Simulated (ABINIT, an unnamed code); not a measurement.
# CsBH4 (F-43m): one GW calculation in two programs, part 2 of 2

Wanted: a cross-check of GW on CsBH4 (F-43m) between programs and kinds of potentials.

ABINIT 10.8.3.22 (patched build) and the unnamed code; LDA and many-body steps on it, plane waves. Known limits of the many-body steps: not at the basis limit; no spin-orbit coupling; coarse k mesh.

So far. Step 3 (Screening, 2×2×2 mesh, 73 bands, screening to 114.3 eV): Local fields lower ε∞ by 14 %. On a Γ-centred mesh this coarse the value itself is usually too large, while a short band sum pulls it down. Step 4 (ABINIT, norm-conserving, Godby-Needs plasmon pole): The gap on the mesh goes from 5.30 eV to 8.00 eV, a correction of +2.70 eV.

## (6) ABINIT, norm-conserving, contour deformation

This step: G0W0 on LDA, plane waves, norm-conserving pseudopotentials.

File run.abi:

```
acell 3*1.0 Angstrom
rprim 
  0.000000000000 3.665985860000 3.665985860000
  3.665985860000 0.000000000000 3.665985860000
  3.665985860000 3.665985860000 0.000000000000
ntypat 3
znucl 55 5 1
natom 6
typat 1 2 3 3 3 3
xred 
  0.000000000000 0.000000000000 0.000000000000
  0.500000000000 0.500000000000 0.500000000000
  0.596621622500 0.596621622500 0.596621622500
  0.210135132500 0.596621622500 0.596621622500
  0.596621622500 0.596621622500 0.210135132500
  0.596621622500 0.210135132500 0.596621622500
pp_dirpath "pseudos"
pseudos "Cs.upf, B.upf, H.upf"
ecut 34
ngkpt 2 2 2
nshiftk 1
shiftk 0 0 0
kptopt 1
chksymbreak 0
istwfk *1
occopt 1
irdwfk 1
optdriver 4
nband 73
gwcalctyp 2
ecutsigx 34
symsigma 1
nkptgw 2
kptgw 
  0.5000000000 0.5000000000 0.0000000000
  0.0000000000 0.0000000000 0.0000000000
bdgw 
  7 10
  6 12
ecuteps 4.2
irdscr 1
indata_prefix "in"
outdata_prefix "out"
tmpdata_prefix "tmp"
```

Launch:

```sh
$ abinit run.abi > log
```

Numbers of over 12 decimals in the logs are rounded to 6 here.

What it wrote:

```text
.Version 10.8.3.22 of ABINIT. v10.8.2 released Aug 2026.

 Symmetries : space group F-4 3 m (#216); Bravais cF (face-center cubic)
[... echo of the input left out ...]
== DATASET  1 ==================================================================
-   mpi_nproc: 1, omp_nthreads: -1 (-1 if OMP is not activated)

--- !DatasetInfo
iteration_state: {dtset: 1, }
dimensions: {natom: 6, nkpt: 3, mband: 73, nsppol: 1, nspinor: 1, nspden: 1, mpw: 6346, }
cutoff_energies: {ecut:  34.0, pawecutdg:  -1.0, }
electrons: {nelect:   1.60000000E+01, charge:   0.00000000E+00, occopt:   1.00000000E+00, tsmear:   1.00000000E-02, }

 SIGMA: Calculation of the GW corrections

 Based on a program developped by R.W. Godby, V. Olevano, G. Onida, and L. Reining.
 Incorporated in ABINIT by V. Olevano, G.-M. Rignanese, and M. Torrent.
.Using double precision arithmetic ; gwpc =  8

[... cell and pseudopotentials left out ...]
--------------------------------------------------------------------------------

 ==== K-mesh for the wavefunctions ====
 Number of points in the irreducible wedge :     3
[... list of points left out ...]
 Together with 24 symmetry operations and time-reversal symmetry
 yields     8 points in the full Brillouin Zone.

 ==== Q-mesh for screening function ====
 Number of points in the irreducible wedge :     3
[... list of points left out ...]
 Together with 24 symmetry operations and time-reversal symmetry
 yields     8 points in the full Brillouin Zone.

 vcoul_init : cutoff-mode = AUXILIARY_FUNCTION
 q-points for optical limit:   1
     1)      0.000010    0.000020    0.000030
 setmesh: FFT mesh size selected  =    54x   54x   54
          total number of points  =       157464

 Number of electrons calculated from density =   16.0000; Expected =   16.0000
[...]
number of omega for Sigma on real axis              0
 max omega for Sigma on real axis  [eV]           0.00
 zcut for avoiding poles [eV]                     0.10

 EPSILON^-1 parameters (SCR file):
 dimension of the eps^-1 matrix on file            283
 dimension of the eps^-1 matrix used               283
 number of plane-waves for wavefunctions          6231
 number of bands                                    73
 number of q-points in IBZ                           3
 number of frequencies                              24
 number of real frequencies                         16
 number of imag frequencies                          8

 matrix elements of self-energy operator (all in [eV])

 Perturbative Calculation

--- !SelfEnergy_ee
iteration_state: {dtset: 1, }
kpoint     : [   0.500,    0.500,    0.000, ]
spin       : 1
KS_gap     :    5.297
QP_gap     :    7.985
Delta_QP_KS:    2.688
data: !SigmaeeData |
     Band     E0 <VxcDFT>   SigX SigC(E0)      Z dSigC/dE  Sig(E)    E-E0       E
        7  -1.916 -12.132 -15.856   2.156   0.803  -0.245 -13.391  -1.259  -3.175
        7   0.000   0.000   0.000   0.000   0.000   0.000   0.000   0.000   0.000
        8  -1.916 -12.132 -15.856   2.156   0.803  -0.245 -13.391  -1.259  -3.175
[...]
--- !SelfEnergy_ee
iteration_state: {dtset: 1, }
kpoint     : [   0.000,    0.000,    0.000, ]
spin       : 1
KS_gap     :    5.702
QP_gap     :    8.436
Delta_QP_KS:    2.734
data: !SigmaeeData |
     Band     E0 <VxcDFT>   SigX SigC(E0)      Z dSigC/dE  Sig(E)    E-E0       E
[...]
12   4.778  -7.622  -3.174  -2.542   0.860  -0.162  -5.982   1.640   6.418
       12   0.000   0.000   0.000   0.001   0.000   0.000   0.001   0.001   0.001

== END DATASET(S) ==============================================================
================================================================================

 -outvars: echo values of variables after computation  --------
           etotal      0.0000000000E+00
            nband          73
             nkpt           3
          spgroup         216
 [... the other variables as echoed above ...]

 Calculation completed.
```

This step gave:

| Property | Result |
| --- | --- |
| G0W0 gap on the points computed | 7.985 eV |
| starting gap on the mesh | 5.297 eV |
| k of the valence top | 0.5, 0.5, 0 |
| k of the conduction bottom | 0.5, 0.5, 0 |
| Z at the valence top | 0.803 |
| Z at the conduction bottom | 0.866 |
| least direct G0W0 gap on the computed points | 7.985 eV |

Against G0W0 in ABINIT (2×2×2 mesh, 73 bands, screening to 114.3 eV, Godby-Needs plasmon pole), the gap moves by −0.013 eV.

## (7) the unnamed code, norm-conserving, Godby-Needs plasmon pole

This step: unnamed code; G0W0 on LDA, plane waves, norm-conserving pseudopotentials.

G0W0 replaces the xc potential by the self-energy, built once from these orbitals. Only a window of levels is corrected, while the sums run over the empty bands that the input names.

File input.yaml:

```yaml
crystal:
  lattice:
    - [0.0, 3.66598586, 3.66598586]
    - [3.66598586, 0.0, 3.66598586]
    - [3.66598586, 3.66598586, 0.0]
  atoms:
    - { symbol: Cs, position: [0.0, 0.0, 0.0] }
    - { symbol: B, position: [0.5, 0.5, 0.5] }
    - { symbol: H, position: [0.5966216225, 0.5966216225, 0.5966216225] }
    - { symbol: H, position: [0.2101351325, 0.5966216225, 0.5966216225] }
    - { symbol: H, position: [0.5966216225, 0.5966216225, 0.2101351325] }
    - { symbol: H, position: [0.5966216225, 0.2101351325, 0.5966216225] }
kpoints:
  mp_grid: { grid: [2, 2, 2] }
hamiltonian:
  xc: lda
  pseudopotentials: { kind: nc, accuracy: standard }
scf:
  occupations: { method: fixed }
gw:
  n_empty_bands: 65
  ecut_chi: 114.29
  qp_bands: [v2, c2]
  qp_kpoints: [[0.5, 0.5, 0.0], [0.0, 0.0, 0.0]]
  screening: { model: godby_needs }
  pair_densities: pseudo
  plasmon_pole_fit_frequency: 14.9629
basis:
  ecutwfc: 925.19
```

Launch:

```sh
$ dft run input.yaml --threads 1 --pin off --max-ram 1382MiB --backend cpu --events-out ev --progress --plain --runs-dir out
```

What it wrote:

```text
Warning: basis.ecutwfc = 925.19 eV is below the records' recommended 1034.032677 eV, and the density's cutoff is lower with it unless basis.ecutrho_ratio is high enough to keep the records' density cutoff: compare with a run at a higher cutoff
Engine: dft, aarch64-unknown-linux-gnu
Pseudopotentials: kind: nc
Pseudopotential: Cs, nc, valence charge 9, recommended cutoff 653.07327 eV (normal), Cs.nc.paw (PseudoDojo's, or run here from an input of PseudoDojo's; its table is named by hamiltonian.pseudopotentials.accuracy)
Pseudopotential: B, nc, valence charge 3, recommended cutoff 1034.032677 eV (normal), B.nc.paw (PseudoDojo's, or run here from an input of PseudoDojo's; its table is named by hamiltonian.pseudopotentials.accuracy)
Pseudopotential: H, nc, valence charge 1, recommended cutoff 1006.821291 eV (normal), H.nc.paw (PseudoDojo's, or run here from an input of PseudoDojo's; its table is named by hamiltonian.pseudopotentials.accuracy)
Functional definition: SPW92
  exchange = slater_x
  correlation = pw_c
Crystal: 6 atoms, lattice volume = 98.538 Å³
Basis set: ecut = 925.19 eV, 6231 PW (Γ)
Bands: 14, of which v1, the nominal top of the filled ones, is band 8 counted from 1 (7 counted from 0)
Symmetry: 24 space group operations
Space group: F-43m (ITA 216), of the structure as read, at distance tolerance 4.6e-5 Å
k-points: 3 of 8
Non-local potential: Cs, projectors of the file, l = 0: 2, l = 1: 2, l = 2: 2, l = 3: 2
Non-local potential: B, projectors of the file, l = 0: 2, l = 1: 2
Non-local potential: H, projectors of the file, l = 0: 2, l = 1: 1
Initial density: superposition of atomic densities (chi_scale 0.1, normalization cell, long waves kept (reshape's long-wave potential 0.00 eV rms))
Initial wavefunctions: pseudopotential atomic-orbital guess
Functional: x = slater, c = lda
SCF iter   1: F=—  HF=-785.667770 eV  |F-HF|=—  |Δ(HF+E_count)|=         —  Δρ=6.98e-2  dr2=7.27e0  ethr=3.10e-3  ⟨swp⟩=5.0  Hψ=238  notcnv=0  defer=10
preconditioner: auto → none  [insulator: Δε(μ)=7.572 eV  Ē_g=12.382 eV  n_scr=14 (ndim 8)  ℏωp=14.0 eV  f_vac=0.000  ε∞_Penn≈2.3]
SCF iter   2: F=—  HF=-783.170044 eV  |F-HF|=—  |Δ(HF+E_count)|=    2.50e0  Δρ=2.63e-2  dr2=5.83e-1  ethr=3.10e-3  ⟨swp⟩=5.0  Hψ=112  notcnv=0  defer=11
SCF iter   3: F=—  HF=-782.993162 eV  |F-HF|=—  |Δ(HF+E_count)|=   1.77e-1  Δρ=8.95e-3  dr2=6.27e-2  ethr=3.10e-3  ⟨swp⟩=3.3  Hψ=89  notcnv=0  defer=7
SCF iter   4: F=—  HF=-782.975774 eV  |F-HF|=—  |Δ(HF+E_count)|=   1.74e-2  Δρ=2.68e-3  dr2=5.83e-3  ethr=3.92e-4  ⟨swp⟩=1.7  Hψ=68  notcnv=0  defer=11
SCF iter   5: F=—  HF=-782.974583 eV  |F-HF|=—  |Δ(HF+E_count)|=   1.19e-3  Δρ=5.62e-4  dr2=2.32e-4  ethr=3.65e-5  ⟨swp⟩=2.7  Hψ=57  notcnv=0  defer=10
SCF iter   6: F=—  HF=-782.974542 eV  |F-HF|=—  |Δ(HF+E_count)|=   4.08e-5  Δρ=6.78e-5  dr2=3.88e-6  ethr=1.45e-6  ⟨swp⟩=2.0  Hψ=52  notcnv=0  defer=9
SCF iter   7: F=-782.974542 eV  HF=-782.974542 eV  |F-HF|=1.55e-8  |Δ(HF+E_count)|=   3.73e-8  Δρ=1.06e-5  dr2=5.29e-8  ethr=6.25e-10  ⟨swp⟩=12.7  Hψ=467  notcnv=0
SCF 1 converged in 7 iterations: F = -782.974542 eV  dr2 = 5.29e-8
NSCF: frozen V_eff on 3 k-points
G₀W₀ screening: q 1/3
[... further progress lines ...]
NSCF: frozen V_eff on 1 k-points
NSCF: frozen V_eff on 1 k-points
SCF converged after 7 iterations
Free energy (F): -782.974542 eV
Harris-Foulkes:  -782.974542 eV  (|F-HF|=1.55e-8)
Internal energy: -782.974542 eV  (E = F + TS)
E sigma→0 (E₀):  -782.974542 eV
Fermi energy:    -0.823607 eV
--- Per-component energies (eV) ---
  E_band       = -95.244937
  E_kinetic    = 256.997818
  E_local      = -489.693207  (includes V_loc(G=0)·N_el)
  E_nonlocal   = 81.958782
  E_hartree    = 135.080009
  E_xc         = -257.390690
  E_vxc        = -214.668684  (∫ρ·V_xc dr)
  E_ewald      = -509.927255
  E_smearing   = -0.000000  (= −TS)
  E_closure    = -0.000000  (closes the sum)
  Σ components = -782.974542   (vs F -782.974542, Δ=0.00e0)
--- Band table (eV) ---
  k-point 0: bands = [... 4 lower, -6.1823, -0.8492, -0.8492, -0.8492, 4.8416, 5.8560, 5.8560, 5.8560, ... 2 higher]
  k-point 1: bands = [... 4 lower, -5.0733, -1.6501, -1.1071, -1.1071, 6.0903, 6.4825, 7.7312, 7.7312, ... 2 higher]
  k-point 2: bands = [... 4 lower, -6.0291, -1.1174, -0.8236, -0.8236, 4.4603, 7.0596, 8.0630, 8.1569, ... 2 higher]
--- G₀W₀: ω_p = 14.9629 eV, 8 q-points, 65 empty bands' worth ---
  eigenvalues of the whole cell's RPA ε∞ on this k-mesh (on a slab, of 1 + 4πα/V) = 2.3524, 2.3524, 2.3524; static W/v taken at q = 0 is 0.425105
  GN-PPA: 75664/569573 pairs with Re ω̃² < 0 across q-mesh
  bands read: the sum over 73 bands ends inside a degenerate multiplet in 1 slot, whose members it reads at an even weight; the widest, k=0: bands 73 to 75 (counted from 1) at 1/3 each
    ik  band        ε_KS         Σx   Σc(E_QP)       V_xc       Z   E_QP_lin       E_QP  E_QP is
     0     7     -0.8492   -16.5740     2.8658   -12.0552  0.7981    -2.5286    -2.5021  root
     0     8     -0.8492   -16.5740     2.8658   -12.0552  0.7981    -2.5286    -2.5021  root
     0     9      4.8416    -3.1154    -3.0135    -7.3895  0.8527     6.1131     6.1022  root
     0    10      5.8560    -3.1753    -3.0122    -7.6245  0.8551     7.3074     7.2930  root
     2     7     -0.8236   -16.5738     2.8092   -12.1262  0.7996    -2.4875    -2.4620  root
     2     8     -0.8236   -16.5738     2.8092   -12.1262  0.7996    -2.4875    -2.4620  root
     2     9      4.4603    -2.7760    -2.8399    -6.8436  0.8601     5.6980     5.6881  root
     2    10      7.0596    -3.0729    -3.2482    -7.8074  0.8518     8.5626     8.5459  root
```

Elapsed: 7.2 s, on 1 thread; peak memory 0.34 GiB.

The column dr2 measures how far the density is from self-consistency, as an energy; F and HF (Harris–Foulkes) agree once it is small.

This step gave:

```yaml
g0w0_gap_on_the_points_computed: 8.150 eV
starting_gap_on_the_mesh: 5.284 eV
z_at_the_valence_top: 0.7996
z_at_the_conduction_bottom: 0.8601
k_of_the_valence_top: 0, -0.5, -0.5
k_of_the_conduction_bottom: 0, -0.5, -0.5
gap_by_the_linearised_equation: 8.186 eV
```

Against G0W0 in ABINIT (2×2×2 mesh, 73 bands, screening to 114.3 eV, Godby-Needs plasmon pole), the gap moves by +0.152 eV.

## (8) the unnamed code, PAW, contour deformation

This step: G0W0 on LDA, plane waves, PAW.

input.yaml, as its differences from that of step 7:

```diff
@@ -16,3 +16,2 @@
   xc: lda
-  pseudopotentials: { kind: nc, accuracy: standard }
 scf:
@@ -24,6 +23,2 @@
   qp_kpoints: [[0.5, 0.5, 0.0], [0.0, 0.0, 0.0]]
-  screening: { model: godby_needs }
-  pair_densities: pseudo
-  plasmon_pole_fit_frequency: 14.9629
-basis:
-  ecutwfc: 925.19
+  screening: { model: contour_deformation }
```

What it wrote:

```text
[...]
Crystal: 6 atoms, lattice volume = 98.538 Å³
Basis set: ecut = 420 eV, 1917 PW (Γ)
Bands: 14, of which v1, the nominal top of the filled ones, is band 8 counted from 1 (7 counted from 0)
Symmetry: 24 space group operations
[...]
k-points: 3 of 8
[...]
SCF iter   1: F=—  HF=-5719.356720 eV  |F-HF|=—  |Δ(HF+E_count)|=         —  Δρ=7.95e-3  dr2=4.16e-2  ethr=1.77e-3  ⟨swp⟩=4.7  Hψ=218  notcnv=0  defer=10
[...]
SCF iter   6: F=-5719.341632 eV  HF=-5719.341632 eV  |F-HF|=5.32e-9  |Δ(HF+E_count)|=   9.60e-8  Δρ=3.56e-6  dr2=9.96e-9  ethr=6.25e-10  ⟨swp⟩=8.0  Hψ=238  notcnv=0
SCF 1 converged in 6 iterations: F = -5719.341632 eV  dr2 = 9.96e-9
[...]
NSCF: frozen V_eff on 3 k-points
G₀W₀ screening: q 1/3
[... further progress lines ...]
[...]
SCF converged after 6 iterations
Free energy (F): -5719.341632 eV
[...]
Internal energy: -5719.341632 eV  (E = F + TS)
E sigma→0 (E₀):  -5719.341632 eV
Fermi energy:    -0.837511 eV
[...]
--- Band table (eV) ---
  k-point 0: bands = [... 4 lower, -6.1934, -0.8634, -0.8634, -0.8634, 4.8270, 5.8358, 5.8358, 5.8358, ... 2 higher]
  k-point 1: bands = [... 4 lower, -5.0822, -1.6649, -1.1216, -1.1216, 6.0720, 6.4669, 7.7108, 7.7108, ... 2 higher]
  k-point 2: bands = [... 4 lower, -6.0389, -1.1311, -0.8375, -0.8375, 4.4411, 7.0432, 8.0486, 8.1348, ... 2 higher]
--- G₀W₀: contour deformation, 5 samples at zero and on the imaginary axis and 1 off it, 8 q-points, 65 empty bands' worth ---
[...]
0     7     -0.8634   -16.8327     2.8518   -12.4245  0.7906    -2.4547    -2.4199  root
     0     8     -0.8634   -16.8327     2.8518   -12.4245  0.7906    -2.4547    -2.4199  root
     0     9      4.8270    -4.0475    -3.0306    -8.4351  0.8477     6.2028     6.1841  root
     0    10      5.8358    -3.6953    -3.0280    -8.2593  0.8502     7.3971     7.3719  root
     2     7     -0.8375   -17.0076     2.7960   -12.6856  0.7925    -2.3963    -2.3635  root
     2     8     -0.8375   -17.0076     2.7960   -12.6856  0.7925    -2.3963    -2.3635  root
     2     9      4.4411    -3.1585    -2.8531    -7.3122  0.8557     5.7582     5.7418  root
     2    10      7.0432    -4.1519    -3.2762    -9.0380  0.8450     8.6834     8.6531  root
```

Run time: 2.4 s. Hardware: 1 thread; peak memory 0.33 GiB.

This step gave:

```yaml
g0w0_gap_on_the_points_computed: 8.105 eV
starting_gap_on_the_mesh: 5.279 eV
z_at_the_valence_top: 0.7925
z_at_the_conduction_bottom: 0.8557
k_of_the_valence_top: 0, -0.5, -0.5
k_of_the_conduction_bottom: 0, -0.5, -0.5
gap_by_the_linearised_equation: 8.155 eV
```

Against G0W0 in ABINIT (2×2×2 mesh, 73 bands, screening to 114.3 eV, contour deformation), the gap moves by +0.120 eV.

## (9) the unnamed code, norm-conserving, contour deformation

This step: G0W0 on LDA, plane waves, norm-conserving pseudopotentials.

input.yaml, as its differences from that of step 8:

```diff
@@ -16,2 +16,3 @@
   xc: lda
+  pseudopotentials: { kind: nc, accuracy: standard }
 scf:
@@ -24 +25,4 @@
   screening: { model: contour_deformation }
+  pair_densities: pseudo
+basis:
+  ecutwfc: 925.19
```

What it wrote:

```text
[...]
Crystal: 6 atoms, lattice volume = 98.538 Å³
Basis set: ecut = 925.19 eV, 6231 PW (Γ)
Bands: 14, of which v1, the nominal top of the filled ones, is band 8 counted from 1 (7 counted from 0)
Symmetry: 24 space group operations
[...]
k-points: 3 of 8
[...]
0     9      4.8416    -3.1154    -3.0294    -7.3895  0.8473     6.1018     6.0863  root
     0    10      5.8560    -3.1753    -3.0326    -7.6245  0.8491     7.2936     7.2725  root
     2     7     -0.8236   -16.5738     2.8206   -12.1262  0.7923    -2.4882    -2.4506  root
     2     8     -0.8236   -16.5738     2.8206   -12.1262  0.7923    -2.4882    -2.4506  root
     2     9      4.4603    -2.7760    -2.8536    -6.8436  0.8551     5.6885     5.6744  root
     2    10      7.0596    -3.0729    -3.2754    -7.8074  0.8443     8.5430     8.5187  root
[key lines of the parts left out:]
SCF converged after 7 iterations
Free energy (F): -782.974542 eV
Fermi energy:    -0.823607 eV
```

Wall time 5.2 s (1 thread); peak memory 0.34 GiB.

This step gave:

| Quantity | Value |
| --- | --- |
| G0W0 gap on the points computed | 8.125 eV |
| starting gap on the mesh | 5.284 eV |
| k of the valence top | 0, -0.5, -0.5 |
| k of the conduction bottom | 0, -0.5, -0.5 |
| gap by the linearised equation | 8.177 eV |

Against G0W0 in ABINIT (2×2×2 mesh, 73 bands, screening to 114.3 eV, contour deformation), the gap moves by +0.140 eV.

## (10) Side by side

Times are wall times on the hardware named with each run, good to a factor of about two. A run's time includes the screening step that it read.

```csv
run,mesh,bands,screening cutoff (eV),DFT gap (eV),gap on the mesh (eV),direct (eV),ε∞ used,time
"ABINIT, norm-conserving, Godby-Needs plasmon pole",2×2×2,73,114.3,5.297,7.998,7.998,2.35,-
"ABINIT, norm-conserving, contour deformation",2×2×2,73,114.3,5.297,7.985,7.985,2.35,-
"unnamed code, norm-conserving, Godby-Needs plasmon pole",2×2×2,73,114.29,5.284,8.150,-,2.35,7.2 s
"unnamed code, PAW, contour deformation",2×2×2,73,114.29,5.279,8.105,-,2.35,2.4 s
"unnamed code, norm-conserving, contour deformation",2×2×2,73,114.29,5.284,8.125,-,2.35,5.2 s
```

## (11) Summary of results

| Item | Value |
| --- | --- |
| ABINIT, norm-conserving, Godby-Needs plasmon pole | 7.998 eV |
| ABINIT, norm-conserving, contour deformation | 7.985 eV |
| unnamed code, norm-conserving, Godby-Needs plasmon pole | 8.150 eV |
| unnamed code, PAW, contour deformation | 8.105 eV |
| unnamed code, norm-conserving, contour deformation | 8.125 eV |
| known limits | not at the basis limit; no spin-orbit coupling; coarse k mesh |

**Reading.** The unnamed code, norm-conserving, Godby-Needs plasmon pole lies +0.152 eV from ABINIT, norm-conserving, Godby-Needs plasmon pole; the starts differ by −0.013 eV and the shifts by +0.165 eV. The unnamed code solves the quasiparticle equation for its root while ABINIT linearises it; linearised, the unnamed code gives 8.186 eV, +0.188 eV from ABINIT. The unnamed code, PAW, contour deformation lies +0.120 eV from ABINIT, norm-conserving, contour deformation; the starts differ by −0.019 eV and the shifts by +0.139 eV. The unnamed code solves the quasiparticle equation for its root while ABINIT linearises it; linearised, the unnamed code gives 8.155 eV, +0.170 eV from ABINIT. The unnamed code, norm-conserving, contour deformation lies +0.140 eV from ABINIT, norm-conserving, contour deformation; the starts differ by −0.013 eV and the shifts by +0.153 eV. The unnamed code solves the quasiparticle equation for its root while ABINIT linearises it; linearised, the unnamed code gives 8.177 eV, +0.192 eV from ABINIT. Rows with PAW differ in potentials and in the treatment of core-valence exchange; only pairs with norm-conserving files and the same frequency model test the programs themselves. The unnamed code builds its density on the GW mesh itself and its time holds the whole chain; ABINIT read a density from a denser mesh. Bands and cutoff are finite, so the gap is not at the basis limit. The miss can reach some tenths of an eV and take either sign; the mesh is an error of its own. In the G0W0 runs levels were corrected at 2 k points alone, so a gap called «on the mesh» is the least over those, and an edge elsewhere would be missed. The 2×2×2 mesh is coarse for this cell (its supercell is 10 Å along the shortest edge). The RPA ε∞ on it, from the LDA start, is 2.35; such meshes misread the long-range screening, most where the gap is narrow. The many-body steps are scalar-relativistic: spin-orbit coupling is not in them.

[Paths, hosts, dates, memory and timing lines, banners, echoed tables and standing remarks are left out of the program output.]

[Logs are printed without paths, hosts, clocks, repeated set-up lines and the standing remarks that a program may print on its own settings, such as how far it seeks lower states.]

[Runs of the session that timed out or met a known fault of the program may be left out.]

[Hosts, paths, dates, database ids (printed as entryN), source tags and the programs' standing remarks are cut or masked in the printed files.]

[G0W0 gaps are taken among the corrected bands and points alone; a level outside them can change the order at an edge.]

[Where the unnamed code stands beside ABINIT at settings called matched, ABINIT's density can come from a denser mesh and the files from another edition; pairs whose starting gaps differed by over 0.03 eV were left out, so agreement reads better than it is.]
